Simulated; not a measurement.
# The substitutional impurity Na_Al in AlN (F-43m) at charge −2

Aim: the structure, spin and electronic states of Na_Al in AlN (F-43m) with charge −2. The model is a cell of 54 host atoms with 1 Al taken out and 1 Na put in.

Method: plane-wave PAW DFT, r2SCAN; relaxation and single points of a defect supercell at fixed charge in a uniform background.

## 1. Set-up

The cell holds 54 atoms: 26 Al, 27 N and 1 Na. Its edges and angles: a = 9.269 Å, b = 9.269 Å, c = 9.269 Å, α = 60.0°, β = 60.0°, γ = 60.0°. It derives from AlN (space group F-43m). Nearest the centre at fractional (0.333, 0.667, 0.667): Na35 at 0.00 Å, N34 at 1.89 Å, N30 at 1.89 Å, N18 at 1.89 Å, N36 at 1.89 Å, Al23 at 3.09 Å, Al31 at 3.09 Å, Al5 at 3.09 Å. The cell carries charge −2.

As a file:

```xyz
54
Lattice="0.0000 6.5542 6.5542 6.5542 0.0000 6.5542 6.5542 6.5542 0.0000" Properties=species:S:1:pos:R:3 pbc="T T T"
Al    0.0000    0.0000    0.0000
N     1.0924    1.0924    1.0924
Al    2.1847    2.1847    0.0000
N     3.2771    3.2771    1.0924
Al    4.3695    4.3695    0.0000
N     5.4618    5.4618    1.0924
Al    2.1847    0.0000    2.1847
N     3.2771    1.0924    3.2771
Al    4.3695    2.1847    2.1847
N     5.4618    3.2771    3.2771
Al    6.5542    4.3695    2.1847
N     7.6466    5.4618    3.2771
Al    4.3695    0.0000    4.3695
N     5.4618    1.0924    5.4618
Al    6.5542    2.1847    4.3695
N     7.6466    3.2771    5.4618
Al    8.7389    4.3695    4.3695
N     9.8313    5.4618    5.4618
Al    0.0000    2.1847    2.1847
N     1.0924    3.2771    3.2771
Al    2.1847    4.3695    2.1847
N     3.2771    5.4618    3.2771
Al    4.3695    6.5542    2.1847
N     5.4618    7.6466    3.2771
Al    2.1847    2.1847    4.3695
N     3.2771    3.2771    5.4618
Al    4.3695    4.3695    4.3695
N     5.4618    5.4618    5.4618
Al    6.5542    6.5542    4.3695
N     7.6466    7.6466    5.4618
Al    4.3695    2.1847    6.5542
N     5.4618    3.2771    7.6466
Al    6.5542    4.3695    6.5542
N     7.6466    5.4618    7.6466
Na    8.7389    6.5542    6.5542
N     9.8313    7.6466    7.6466
Al    0.0000    4.3695    4.3695
N     1.0924    5.4618    5.4618
Al    2.1847    6.5542    4.3695
N     3.2771    7.6466    5.4618
Al    4.3695    8.7389    4.3695
N     5.4618    9.8313    5.4618
Al    2.1847    4.3695    6.5542
N     3.2771    5.4618    7.6466
Al    4.3695    6.5542    6.5542
N     5.4618    7.6466    7.6466
Al    6.5542    8.7389    6.5542
N     7.6466    9.8313    7.6466
Al    4.3695    4.3695    8.7389
N     5.4618    5.4618    9.8313
Al    6.5542    6.5542    8.7389
N     7.6466    7.6466    9.8313
Al    8.7389    8.7389    8.7389
N     9.8313    9.8313    9.8313
```

Known beforehand: the electronic dielectric constant, 4.64, and the static one, 8.51, computed on the host (DFPT, PBEsol, on the r2SCAN cell), and a cell off the functional's own equilibrium shifts the ionic part.

The cell's shortest repeat is 9.3 Å.

## 2. Geometry, r2SCAN

Random displacements of about 0.05 Å break the site symmetry at the start, so that the relaxation can reach a distorted minimum if there is one. Forces are taken at one point at (¼, ¼, ¼). The cell holds 2 electrons more than the neutral one, with a uniform background that keeps it neutral on the whole.

File qm2.relax/input.yaml:

```yaml
crystal:
  lattice:
    - [0.0, 6.55418986, 6.55418986]
    - [6.55418986, 0.0, 6.55418986]
    - [6.55418986, 6.55418986, 0.0]
  atoms:
    - { symbol: Al, position: [0.0, 0.0, 0.0] }
    - { symbol: "N", position: [0.08333333, 0.08333333, 0.08333333] }
    - { symbol: Al, position: [0.0, 0.0, 0.33333333] }
    - { symbol: "N", position: [0.08333333, 0.08333333, 0.41666667] }
    - { symbol: Al, position: [0.0, 0.0, 0.66666667] }
    - { symbol: "N", position: [0.08333333, 0.08333333, 0.75] }
    - { symbol: Al, position: [0.0, 0.33333333, 0.0] }
    - { symbol: "N", position: [0.08333333, 0.41666667, 0.08333333] }
    - { symbol: Al, position: [0.0, 0.33333333, 0.33333333] }
    - { symbol: "N", position: [0.08333333, 0.41666667, 0.41666667] }
    - { symbol: Al, position: [0.0, 0.33333333, 0.66666667] }
    - { symbol: "N", position: [0.08333333, 0.41666667, 0.75] }
    - { symbol: Al, position: [0.0, 0.66666667, 0.0] }
    - { symbol: "N", position: [0.08333333, 0.75, 0.08333333] }
    - { symbol: Al, position: [0.0, 0.66666667, 0.33333333] }
    - { symbol: "N", position: [0.08333333, 0.75, 0.41666667] }
    - { symbol: Al, position: [0.0, 0.66666667, 0.66666667] }
    - { symbol: "N", position: [0.08333333, 0.75, 0.75] }
    - { symbol: Al, position: [0.33333333, 0.0, 0.0] }
    - { symbol: "N", position: [0.41666667, 0.08333333, 0.08333333] }
    - { symbol: Al, position: [0.33333333, 0.0, 0.33333333] }
    - { symbol: "N", position: [0.41666667, 0.08333333, 0.41666667] }
    - { symbol: Al, position: [0.33333333, 0.0, 0.66666667] }
    - { symbol: "N", position: [0.41666667, 0.08333333, 0.75] }
    - { symbol: Al, position: [0.33333333, 0.33333333, 0.0] }
    - { symbol: "N", position: [0.41666667, 0.41666667, 0.08333333] }
    - { symbol: Al, position: [0.33333333, 0.33333333, 0.33333333] }
    - { symbol: "N", position: [0.41666667, 0.41666667, 0.41666667] }
    - { symbol: Al, position: [0.33333333, 0.33333333, 0.66666667] }
    - { symbol: "N", position: [0.41666667, 0.41666667, 0.75] }
    - { symbol: Al, position: [0.33333333, 0.66666667, 0.0] }
    - { symbol: "N", position: [0.41666667, 0.75, 0.08333333] }
    - { symbol: Al, position: [0.33333333, 0.66666667, 0.33333333] }
    - { symbol: "N", position: [0.41666667, 0.75, 0.41666667] }
    - { symbol: Na, position: [0.33333333, 0.66666667, 0.66666667] }
    - { symbol: "N", position: [0.41666667, 0.75, 0.75] }
    - { symbol: Al, position: [0.66666667, 0.0, 0.0] }
    - { symbol: "N", position: [0.75, 0.08333333, 0.08333333] }
    - { symbol: Al, position: [0.66666667, 0.0, 0.33333333] }
    - { symbol: "N", position: [0.75, 0.08333333, 0.41666667] }
    - { symbol: Al, position: [0.66666667, 0.0, 0.66666667] }
    - { symbol: "N", position: [0.75, 0.08333333, 0.75] }
    - { symbol: Al, position: [0.66666667, 0.33333333, 0.0] }
    - { symbol: "N", position: [0.75, 0.41666667, 0.08333333] }
    - { symbol: Al, position: [0.66666667, 0.33333333, 0.33333333] }
    - { symbol: "N", position: [0.75, 0.41666667, 0.41666667] }
    - { symbol: Al, position: [0.66666667, 0.33333333, 0.66666667] }
    - { symbol: "N", position: [0.75, 0.41666667, 0.75] }
    - { symbol: Al, position: [0.66666667, 0.66666667, 0.0] }
    - { symbol: "N", position: [0.75, 0.75, 0.08333333] }
    - { symbol: Al, position: [0.66666667, 0.66666667, 0.33333333] }
    - { symbol: "N", position: [0.75, 0.75, 0.41666667] }
    - { symbol: Al, position: [0.66666667, 0.66666667, 0.66666667] }
    - { symbol: "N", position: [0.75, 0.75, 0.75] }
  host:
    repeats: [3, 3, 3]
    atoms:
      - { symbol: Al, position: [0.0, 0.0, 0.0] }
      - { symbol: "N", position: [0.25, 0.25, 0.25] }
total_charge: -2
basis:
  ecutwfc: 500
  xc_grid: 2
hamiltonian:
  xc: r2scan
  pseudopotentials: { kind: paw, paw: { folder: soft_1 } }
kpoints:
  mp_grid: { grid: [1, 1, 1], shift: [0.25, 0.25, 0.25] }
scf:
  occupations: { method: fixed }
  max_iter: 60
output:
  forces: true
  charged_corrections:
    epsilon: 4.64
    static_epsilon: 8.51
    defect_position: [0.333333, 0.666667, 0.666667]
relax:
  f_tol: 0.02
  max_steps: 80
  random_displacement: { amplitude: 0.05, seed: 435 }
checkpoint:
  write: "../qm2.relax.run"
  compress: false
  write_wavefunctions: true
  write_every: 100000
```

Started as:

```console
dft run input.yaml --threads 4 --pin off --max-ram 7536MiB --backend cpu --events-out ev --progress --plain --runs-dir out
```

Numbers of over 12 decimals in the logs are rounded to 6 here.

Output:

```text
[... repeated set-up lines and file paths are left out, and long positions are rounded to six places ...]
Engine: dft, aarch64-unknown-linux-gnu
Pseudopotentials: kind: paw
Pseudopotential: Al, paw, valence charge 3, recommended cutoff 500 eV (meta_gga), soft_1/Al.paw
Pseudopotential: N, paw, valence charge 5, recommended cutoff 500 eV (meta_gga), soft_1/N.paw
Pseudopotential: Na, paw, valence charge 9, recommended cutoff 500 eV (meta_gga), soft_1/Na.paw
Functional definition: r2SCAN
  parameter k0 = 0.174
  parameter k1 = 0.065
  parameter a1 = 4.9479
  exchange = r2scan_x(k0 = k0, k1 = k1, a1 = a1)
  correlation = r2scan_c
Crystal: 54 atoms, lattice volume = 563.102 Å³
Basis set: ecut = 500 eV, 14331 PW (Γ), exchange–correlation on 144×144×144 points (8 copies of the dense FFT grid, shifted against one another)
Bands: 166, of which v1, the nominal top of the filled ones, is band 112 counted from 1 (111 counted from 0)
Symmetry: 1 space group operations
k-points: 1
Non-local potential: Al, projectors of the file, l = 0: 2, l = 1: 2, l = 2: 1
Non-local potential: N, projectors of the file, l = 0: 2, l = 1: 2, l = 2: 1
Non-local potential: Na, projectors of the file, l = 0: 3, l = 1: 2, l = 2: 1
PAW form: soft (Blöchl's): semilocal exchange-correlation on the pseudo side does not see the compensation charge
PAW frozen core: Al, regenerated for the run's functional (the file was generated under x = pbe(κ = 0.804, μ = 0.219515), c = pbe(β = 0.066725))
PAW frozen core: N, regenerated for the run's functional (the file was generated under x = pbe(κ = 0.804, μ = 0.219515), c = pbe(β = 0.066725))
PAW frozen core: Na, regenerated for the run's functional (the file was generated under x = pbe(κ = 0.804, μ = 0.219515), c = pbe(β = 0.066725))
PAW one-centre angular grid: Al, 302 points (default); XC on 160 Gauss nodes
PAW one-centre angular grid: N, 302 points (default); XC on 160 Gauss nodes
PAW one-centre angular grid: Na, 302 points (default); XC on 317 of its mesh's 2451 points in the sphere
Initial density: superposition of atomic densities (chi_scale 0.1, normalization cell, long waves kept (reshape's long-wave potential 0.16 eV rms))
Initial wavefunctions: pseudopotential atomic-orbital guess
Functional: x = r2scan, c = r2scan; τ floored in thin density (d = 2e-4 eV/Å³)
SCF iter   1: F=—  HF=-26013.927390 eV  |F-HF|=—  |Δ(HF+E_count)|=         —  Δρ=1.29e-1  dr2=1.24e2  dr2_τ=1.42e1  ethr=3.10e-3  ⟨swp⟩=5.0  Hψ=534  notcnv=0  defer=50
preconditioner: auto → Resta (q_TF=auto, 2.340 Å⁻¹)  ε∞=3.3  [insulator: Δε(μ)=5.774 eV  Ē_g=15.192 eV  n_scr=112 (ndim 8)  ℏωp=23.0 eV  f_vac=0.000  ε∞_Penn≈3.3]
SCF iter   2: F=—  HF=-25984.804332 eV  |F-HF|=—  |Δ(HF+E_count)|=    2.91e1  Δρ=4.78e-2  dr2=1.01e1  dr2_τ=2.54e0  ethr=3.10e-3  ⟨swp⟩=3.0  Hψ=297  notcnv=0  defer=50
SCF iter   3: F=—  HF=-25986.655627 eV  |F-HF|=—  |Δ(HF+E_count)|=    1.85e0  Δρ=2.36e-2  dr2=2.25e0  dr2_τ=1.19e-1  ethr=3.10e-3  ⟨swp⟩=3.0  Hψ=289  notcnv=0  defer=50
SCF iter   4: F=—  HF=-25986.841321 eV  |F-HF|=—  |Δ(HF+E_count)|=   1.86e-1  Δρ=3.18e-3  dr2=5.30e-2  dr2_τ=8.38e-3  ethr=1.00e-3  ⟨swp⟩=3.0  Hψ=229  notcnv=0  defer=50
SCF iter   5: F=—  HF=-25986.840857 eV  |F-HF|=—  |Δ(HF+E_count)|=   4.64e-4  Δρ=1.42e-3  dr2=1.13e-2  dr2_τ=1.90e-3  ethr=2.37e-5  ⟨swp⟩=2.0  Hψ=287  notcnv=0  defer=52
SCF iter   6: F=—  HF=-25986.839664 eV  |F-HF|=—  |Δ(HF+E_count)|=   1.19e-3  Δρ=3.30e-4  dr2=5.25e-4  dr2_τ=3.34e-5  ethr=5.05e-6  ⟨swp⟩=2.0  Hψ=203  notcnv=0  defer=52
SCF iter   7: F=—  HF=-25986.839650 eV  |F-HF|=—  |Δ(HF+E_count)|=   1.45e-5  Δρ=7.68e-5  dr2=3.11e-5  dr2_τ=2.36e-6  ethr=2.34e-7  ⟨swp⟩=2.0  Hψ=230  notcnv=0  defer=52
SCF iter   8: F=-25986.839656 eV  HF=-25986.839658 eV  |F-HF|=2.43e-6  |Δ(HF+E_count)|=   8.83e-6  Δρ=2.81e-5  dr2=4.21e-6  dr2_τ=6.95e-7  ethr=4.46e-9  ⟨swp⟩=4.0  Hψ=478  notcnv=0
SCF 1 converged in 8 iterations: F = -25986.839656 eV  dr2 = 4.21e-6
  greatest PAW one-centre occupation: 1.002 electrons in one spin orbital (limit 2), on the Na atom at site 34 (counted from 0), in its partial waves of l = 0
relax step   1: F+E_penalty+E_count = -25986.83965594 eV  Δ(F+E_penalty+E_count) = +0.000e0 eV  max|allowed force component| = 4.055e0 eV/Å  Δτ_max = 0.0000 Å  (8 SCF iters, dr2 threshold 1.00e-5 eV, accepted)
[... the SCF cycles and remarks between the steps are left out from here to the last step ...]
relax step   2: F+E_penalty+E_count = -25989.63366876 eV  Δ(F+E_penalty+E_count) = -2.794e0 eV  max|allowed force component| = 2.215e0 eV/Å  Δτ_max = 0.1170 Å  (6 SCF iters, dr2 threshold 1.00e-4 eV, accepted)
relax step   3: F+E_penalty+E_count = -25990.73459189 eV  Δ(F+E_penalty+E_count) = -1.101e0 eV  max|allowed force component| = 2.798e-1 eV/Å  Δτ_max = 0.1288 Å  (6 SCF iters, dr2 threshold 1.00e-4 eV, accepted)
relax step   4: F+E_penalty+E_count = -25990.75424918 eV  Δ(F+E_penalty+E_count) = -1.966e-2 eV  max|allowed force component| = 4.316e-2 eV/Å  Δτ_max = 0.0308 Å  (5 SCF iters, dr2 threshold 4.89e-6 eV, accepted)
relax step   5: F+E_penalty+E_count = -25990.75441988 eV  Δ(F+E_penalty+E_count) = -1.707e-4 eV  max|allowed force component| = 2.780e-2 eV/Å  Δτ_max = 0.0030 Å  (5 SCF iters, accepted)
SCF iter   1: F=—  HF=-25990.755076 eV  |F-HF|=—  |Δ(HF+E_count)|=         —  Δρ=1.37e-4  dr2=1.23e-4  dr2_τ=4.43e-4  ethr=5.62e-7  ⟨swp⟩=4.0  Hψ=327  notcnv=0  defer=51
SCF iter   2: F=—  HF=-25990.755054 eV  |F-HF|=—  |Δ(HF+E_count)|=   2.17e-5  Δρ=7.60e-5  dr2=3.72e-5  dr2_τ=5.65e-7  ethr=5.49e-8  ⟨swp⟩=3.0  Hψ=288  notcnv=0  defer=50
SCF iter   3: F=—  HF=-25990.754803 eV  |F-HF|=—  |Δ(HF+E_count)|=   2.51e-4  Δρ=1.77e-5  dr2=1.31e-6  dr2_τ=2.81e-7  ethr=1.66e-8  ⟨swp⟩=2.0  Hψ=227  notcnv=0  defer=50
SCF iter   4: F=—  HF=-25990.754803 eV  |F-HF|=—  |Δ(HF+E_count)|=   2.25e-8  Δρ=6.78e-6  dr2=1.64e-7  dr2_τ=1.55e-8  ethr=5.86e-10  ⟨swp⟩=2.0  Hψ=217  notcnv=0  defer=50
SCF iter   5: F=-25990.754803 eV  HF=-25990.754803 eV  |F-HF|=6.80e-9  |Δ(HF+E_count)|=   7.59e-8  Δρ=1.73e-6  dr2=1.89e-8  dr2_τ=1.84e-9  ethr=4.46e-11  ⟨swp⟩=4.0  Hψ=404  notcnv=0
SCF 6 converged in 5 iterations: F = -25990.754803 eV  dr2 = 1.89e-8
relax step   6: F+E_penalty+E_count = -25990.75480268 eV  Δ(F+E_penalty+E_count) = -3.828e-4 eV  max|allowed force component| = 6.233e-3 eV/Å  Δτ_max = 0.0015 Å  (5 SCF iters, accepted)
NSCF: frozen V_eff on 1 k-points
the band table was solved once a step of the walk had ended and its energy, with any forces and stress, was formed, with the checks that follow a solve (949 applications of the Hamiltonian). They found nothing against the state; [...]
iter 1 solved again at ethr=8.43e-12 eV; its pass at ethr=3.10e-3 eV (dr2=1.89e-8 eV) is discarded
SCF iter   1: F=—  HF=-25990.754803 eV  |F-HF|=—  |Δ(HF+E_count)|=         —  Δρ=1.73e-6  dr2=1.89e-8  dr2_τ=1.84e-9  ethr=8.43e-12  ⟨swp⟩=1.0  Hψ=461  notcnv=0
SCF iter   2: F=-25990.754803 eV  HF=-25990.754803 eV  |F-HF|=2.55e-10  |Δ(HF+E_count)|=   2.20e-9  Δρ=9.22e-7  dr2=5.15e-9  dr2_τ=2.26e-10  ethr=8.43e-12  ⟨swp⟩=3.0  Hψ=392  notcnv=0
SCF 7 converged in 2 iterations: F = -25990.754803 eV  dr2 = 5.15e-9
NSCF: frozen V_eff on 1 k-points
the band table was solved once a step of the walk had ended and its energy, with any forces and stress, was formed, with the checks that follow a solve (641 applications of the Hamiltonian). They found nothing against the state; [...]
SCF converged after 2 iterations
Free energy (F): -25990.754803 eV
Harris-Foulkes:  -25990.754803 eV  (|F-HF|=2.55e-10)
Internal energy: -25990.754803 eV  (E = F + TS)
E sigma→0 (E₀):  -25990.754803 eV
Fermi energy:    7.868348 eV
--- Per-component energies (eV) ---
  E_band       = 148.202668
  E_kinetic    = 4396.338971
  E_local      = -7204.103562  (includes V_loc(G=0)·N_el)
  E_nonlocal   = 1455.529774
  E_hartree    = 2668.736978
  E_xc         = -2621.023243
  E_vxc        = -3232.706940  (∫ρ·V_xc dr)
  E_paw        = -16162.664504  (= ΣΔE_a)
  E_vpaw       = -778.362138  (= ΣTr[D̂ρ^β])
  E_aug_tail   = -0.000257  (compensation charges beyond the density's cutoff)
  E_vtau       = 174.032789  (kinetic-family band-sum trace: ∫τ·v_τ [+ j·A + Jᵃ·Aᵃ] dr)
  E_ewald      = -8521.181631
  E_core_change = -2.387327  (= ΣΔE_core)
  E_smearing   = -0.000000  (= −TS)
  E_closure    = 0.000000  (closes the sum)
  E_deformation_potential = -34.324768  (in the stress; not in F)
  Σ components = -25990.754803   (vs F -25990.754803, Δ=0.00e0)
--- Forces (eV/Å), atoms counted from 1 ---
  atom   1  Al     0.00281992    -0.00081821     0.00058326
  atom   2  N     -0.00357241    -0.00235711     0.00106761
  [... 2 atoms left out ...]
  atom   5  Al     0.00083122    -0.00023363    -0.00160821
  [... 7 atoms left out ...]
  atom  13  Al     0.00222384    -0.00138023     0.00190929
  [... 4 atoms left out ...]
  atom  18  N     -0.00409227     0.00184072     0.00017250
  [... 4 atoms left out ...]
  atom  23  Al     0.00101983    -0.00069722    -0.00069184
  [... 6 atoms left out ...]
  atom  30  N      0.00034366    -0.00080927    -0.00145811
  atom  31  Al     0.00312430    -0.00391339     0.00061257
  [... 2 atoms left out ...]
  atom  34  N     -0.00250170     0.00235882    -0.00253974
  atom  35  Na     0.00179044     0.00025300     0.00242880
  atom  36  N     -0.00106136     0.00377269    -0.00049143
  [... 16 atoms left out ...]
  atom  53  Al     0.00086730    -0.00046247     0.00188355
  [... 1 atom left out ...]
  max |Σ_I F_I| component: 1.48e-2 eV/Å
--- Charged-cell corrections in eV (Makov–Payne, q = -2.000 e, ε = 8.510) ---
  F (periodic)     = -25990.754803  (uncorrected; the corrections below are reported, never added to it)
  E_corr1          = +1.183667  (monopole, q²α_M/2εL)
  F Makov-Payne    = -25989.571136  (F + E_corr1; no measured alignment; for a localised charge, not one spread in a band: unchecked)
  no potential alignment in this run, which stands beside a crystal: run the host's input off dft write-host-input, and read the two finished runs by dft place-levels (neither reads a slab, a wire or a sheet, whose cell leaves a vacuum)
--- Band table (eV) ---
  k-point 0: bands = ["-43.1325", "-13.6645", "-13.6614", "-13.6613", [... 158 left out ...] "18.0439", "18.4657", "18.7155", "18.7159"]
--- Relaxed structure (6 steps of the walk, 6 accepted, 0 SCFs on fresh bases) ---
  F+E_penalty+E_count = -25990.75480268 eV   max|allowed force component| = 6.233e-3 eV/Å
  atoms:
    - { symbol: Al, position: [-0.000322, -0.001480, -0.000621] }
    - { symbol: N, position: [0.082300, 0.083045, 0.083932] }
    [... 2 atoms left out ...]
    - { symbol: Al, position: [-0.002622, -0.003339, 0.669178] }
    [... 7 atoms left out ...]
    - { symbol: Al, position: [-0.002622, 0.668314, -0.002500] }
    [... 4 atoms left out ...]
    - { symbol: N, position: [0.051075, 0.760098, 0.760928] }
    [... 4 atoms left out ...]
    - { symbol: Al, position: [0.334305, -0.003307, 0.669083] }
    [... 6 atoms left out ...]
    - { symbol: N, position: [0.426142, 0.385061, 0.760923] }
    - { symbol: Al, position: [0.334323, 0.668216, -0.002475] }
    [... 2 atoms left out ...]
    - { symbol: N, position: [0.426137, 0.760135, 0.385806] }
    - { symbol: Na, position: [0.332188, 0.666130, 0.666881] }
    - { symbol: N, position: [0.426325, 0.760303, 0.761113] }
    [... 16 atoms left out ...]
    - { symbol: Al, position: [0.662734, 0.668233, 0.669095] }
    [... 1 atom left out ...]
```

The job ended after 85 s (4 threads of Arm Neoverse N1, shared host; peak memory 1.2 GiB; 5.4 min of CPU time).

Relaxation path:

| step | energy less that of the first step (eV) | largest force component (eV/Å) |
| --- | --- | --- |
| 1 | 0.0000 | 4.0546 |
| 2 | -2.7940 | 2.2148 |
| 3 | -3.8949 | 0.2798 |
| 4 | -3.9146 | 0.0432 |
| 5 | -3.9148 | 0.0278 |
| 6 | -3.9151 | 0.0062 |

The atoms that moved most (Å, from the sites as typed, ahead of the random displacement, the mean shift of all atoms taken out):

| atom | dx | dy | dz | length |
| --- | --- | --- | --- | --- |
| N36 | 0.140 | 0.140 | 0.140 | 0.243 |
| N34 | -0.136 | -0.136 | 0.138 | 0.237 |
| N18 | 0.138 | -0.136 | -0.136 | 0.236 |
| N30 | -0.136 | 0.138 | -0.136 | 0.236 |
| Al51 | 0.003 | -0.030 | -0.006 | 0.031 |
| Al21 | -0.030 | 0.003 | -0.005 | 0.031 |
| Al47 | 0.003 | -0.005 | -0.030 | 0.030 |
| Al25 | -0.030 | -0.006 | 0.003 | 0.030 |

The largest force component ends at 0.0062 eV/Å, within the tolerance of 0.02 eV/Å. The energy fell by 3.92 eV, counted from the randomly displaced start.

Neighbours of Na35 at the end:

```csv
atom,distance (Å)
N30,2.127
N34,2.127
N18,2.128
N36,2.138
Al33,3.083
Al17,3.083
Al29,3.083
Al51,3.083
Al21,3.084
Al5,3.084
Al47,3.084
Al53,3.084
Al13,3.084
Al23,3.084
Al25,3.084
Al31,3.084
```

(Part 1 of 2 ends here.)

[Logs are printed without paths, hosts, clocks, repeated set-up lines and the standing remarks that a program may print on its own settings, such as how far it seeks lower states.]

[Hosts, paths, dates, database ids (printed as entryN), source tags and the programs' standing remarks are cut or masked in the printed files.]

[A defect's name tells the site on which it was built; relaxed atoms can leave that site.]

[For some hosts the program warned that the k-mesh of the response run may be too coarse for force constants and the static dielectric constant; such warnings are not shown here.]
